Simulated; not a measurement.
ZnSiAs2 (I-42d), computed twice by G0W0.

```cif
data_structure
_symmetry_space_group_name_H-M 'P 1'
_symmetry_Int_Tables_number 1
_cell_length_a 6.7552
_cell_length_b 6.7552
_cell_length_c 6.7552
_cell_angle_alpha 130.960
_cell_angle_beta 130.960
_cell_angle_gamma 71.877
_cell_volume 171.95
loop_
_atom_site_label
_atom_site_type_symbol
_atom_site_fract_x
_atom_site_fract_y
_atom_site_fract_z
_atom_site_occupancy
Zn1 Zn 0.00000 0.00000 0.00000 1
Zn2 Zn 0.75000 0.25000 0.50000 1
Si3 Si 0.50000 0.50000 0.00000 1
Si4 Si 0.25000 0.75000 0.50000 1
As5 As 0.87500 0.86221 0.48721 1
As6 As 0.13779 0.62500 0.01279 1
As7 As 0.61221 0.12500 0.98721 1
As8 As 0.37500 0.38779 0.51279 1
```

The cell and positions are those that the Materials Project relaxed with its own functionals (PBE, PBE+U or r2SCAN), kept fixed.

The first (start LDA, 4×4×4 mesh, 438 empty bands, screening to 108 eV, PAW set soft_1 files; 1 × NVIDIA GB200 (shared by 2 runs) with 24 threads of Arm Neoverse V2, shared host) gave, on its mesh: starting gap 0.94 eV, G0W0 gap 1.54 eV, RPA ε∞ (mean) 16.56, 11 s.

Q: The second changes files from PAW set soft_1 to hard PAW. What does it give?

It gave: starting gap 0.94 eV, G0W0 gap 1.54 eV, RPA ε∞ (mean) 16.56, 18 s. The G0W0 gap moves by −0.004 eV, +0.002 eV from the start and −0.01 eV from the correction.

Limits: not at the basis limit; no spin-orbit coupling.

[Paths, hosts, dates, memory and timing lines, banners, echoed tables and standing remarks are left out of the program output.]

[Logs are printed without paths, hosts, clocks, repeated set-up lines and the standing remarks that a program may print on its own settings, such as how far it seeks lower states.]

[Runs of the session that timed out or met a known fault of the program may be left out.]

[Cells called generated may have been cut or substituted from an entry of the Crystallography Open Database or the Materials Project.]

[Hosts, paths, dates, database ids (printed as entryN), source tags and the programs' standing remarks are cut or masked in the printed files.]
